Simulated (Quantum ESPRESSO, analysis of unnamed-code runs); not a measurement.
Computed results, one entry a study. Some values are withheld and marked by numbers in brackets.

### BP (F-43m):H_P (+1), modes by finite differences (Quantum ESPRESSO)

The cell holds 54 atoms: 27 B, 26 P and 1 H. Cell: a = 9.645 Å, b = 9.645 Å, c = 9.645 Å, α = 60.0°, β = 60.0°, γ = 60.0°. It derives from BP. Nearest the centre at fractional (0.250, 0.583, 0.583): H10 at 0.84 Å, B17 at 2.06 Å, B35 at 2.28 Å, B33 at 2.29 Å, B29 at 2.29 Å, P16 at 3.20 Å, P12 at 3.20 Å, P14 at 3.21 Å. The cell carries charge +1.

* method: Quantum ESPRESSO plane-wave DFT, PBE, GBRV 1.5 PBE potentials; relaxation of all atoms of a defect supercell at fixed charge in a uniform background (and 2 further levels or steps)
* program: Quantum ESPRESSO 7.5 and analysis of the unnamed code runs 0.2.0
* settings of one run: cutoff 612.256 eV, 114 bands, valence H: 1.0, B: 3.0, P: 5.0 e, potential kinds H: us, B: us, P: us
* cost: 31 runs, 41 min in all on 4 MPI ranks of Arm Neoverse V2, shared host (the runs of this entry)
* notes: Limits: harmonic modes at zero temperature, one cell at the zone centre, and PBE’s own bond lengths, which move frequencies by a few per cent; hydrogen in a bridge or a short hydrogen bond is strongly anharmonic, and modes on the outer displaced atoms depend on the cut.
* atoms displaced: 5
* highest modes: [2]
* highest mode lies on: [1]

Q: Give the missing entries.

[1] highest mode lies on (B27P26H (H_P)): H10, share 0.92. The highest mode lies at 2334 cm⁻¹, with a share of 0.92 on H10.
[2] highest modes (B27P26H (H_P)): 2334, 838 (2 modes), 707 (2 modes), 557 cm⁻¹. The highest mode lies at 2334 cm⁻¹, with a share of 0.92 on H10.

[Hosts, paths, dates, database ids (printed as entryN), source tags and the programs' standing remarks are cut or masked in the printed files.]
